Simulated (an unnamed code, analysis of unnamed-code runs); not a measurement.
**TiO2 (Pbcn), V_Ti hop (3.4 Å): barriers by charge state**

Aim: compare the barrier of one jump in TiO2 (Pbcn) across charge states. The case: V_Ti hop (3.4 Å), in a cell of 96 host atoms with 1 Ti taken out.

Main program and level: analysis of the unnamed code runs 0.2.0; migration barriers of one hop by charge state from climbing-image bands, PBEsol; no image-charge correction, which largely cancels along a path.

### Step 1. The starting structure

The cell holds 95 atoms: 31 Ti and 64 O. Cell: a = 9.076 Å, b = 10.990 Å, c = 9.758 Å, α = 90.0°, β = 90.0°, γ = 90.0°. It derives from TiO2 (space group Pbcn). Nearest the centre at fractional (0.375, 0.376, 0.500): O17 at 0.84 Å, Ti1 at 1.72 Å, O47 at 2.06 Å, O7 at 2.17 Å, O54 at 2.32 Å, O6 at 2.50 Å, Ti75 at 2.86 Å, Ti15 at 2.87 Å.

The cell's shortest repeat is 9.1 Å.

### Step 2. The bands

Climbing-image bands with the unnamed code at one point at (¼, ¼, ¼), on 1 × NVIDIA GB200 with 32 threads of Arm Neoverse V2, shared host:

| charge | moment (μB) | images | iterations | energies along the band (eV) | time |
| --- | --- | --- | --- | --- | --- |
| −4 | 0 | 5 | 18 | 0.00, 1.02, 1.31, 2.06, 2.32, 0.91, 0.01 | 40 s |
| 0 | 0 | 5 | 19 | 0.00, 0.96, 1.28, 1.96, 2.26, 0.84, -0.03 | 57 s |

### Step 3. Barriers and rates

Arrhenius rates with an assumed prefactor of 1e13 per second. Hop rate against temperature:

| temperature (K) | charge -4 (1/s) | charge +0 (1/s) |
| --- | --- | --- |
| 200 | 3.4e-46 | 8.8e-45 |
| 300 | 1.1e-26 | 9.2e-26 |
| 400 | 5.9e-17 | 3.0e-16 |
| 600 | 3.3e-7 | 9.6e-7 |
| 800 | 0.0242 | 0.0545 |
| 1000 | 20.3 | 38.8 |

### Step 4. What came out

```yaml
barrier_at_charge_minus_4: 2.32 eV
barrier_at_charge_0: 2.26 eV
```

In words: The barrier is lowest at charge 0 (2.26 eV) and highest at −4 (2.32 eV). No image-charge correction is applied. The order of the top as a saddle was not checked for all atoms, so a bent path could be lower. Limits: one k-point off the zone centre stands for the whole zone.

[Logs are printed without paths, hosts, clocks, repeated set-up lines and the standing remarks that a program may print on its own settings, such as how far it seeks lower states.]

[Hosts, paths, dates, database ids (printed as entryN), source tags and the programs' standing remarks are cut or masked in the printed files.]
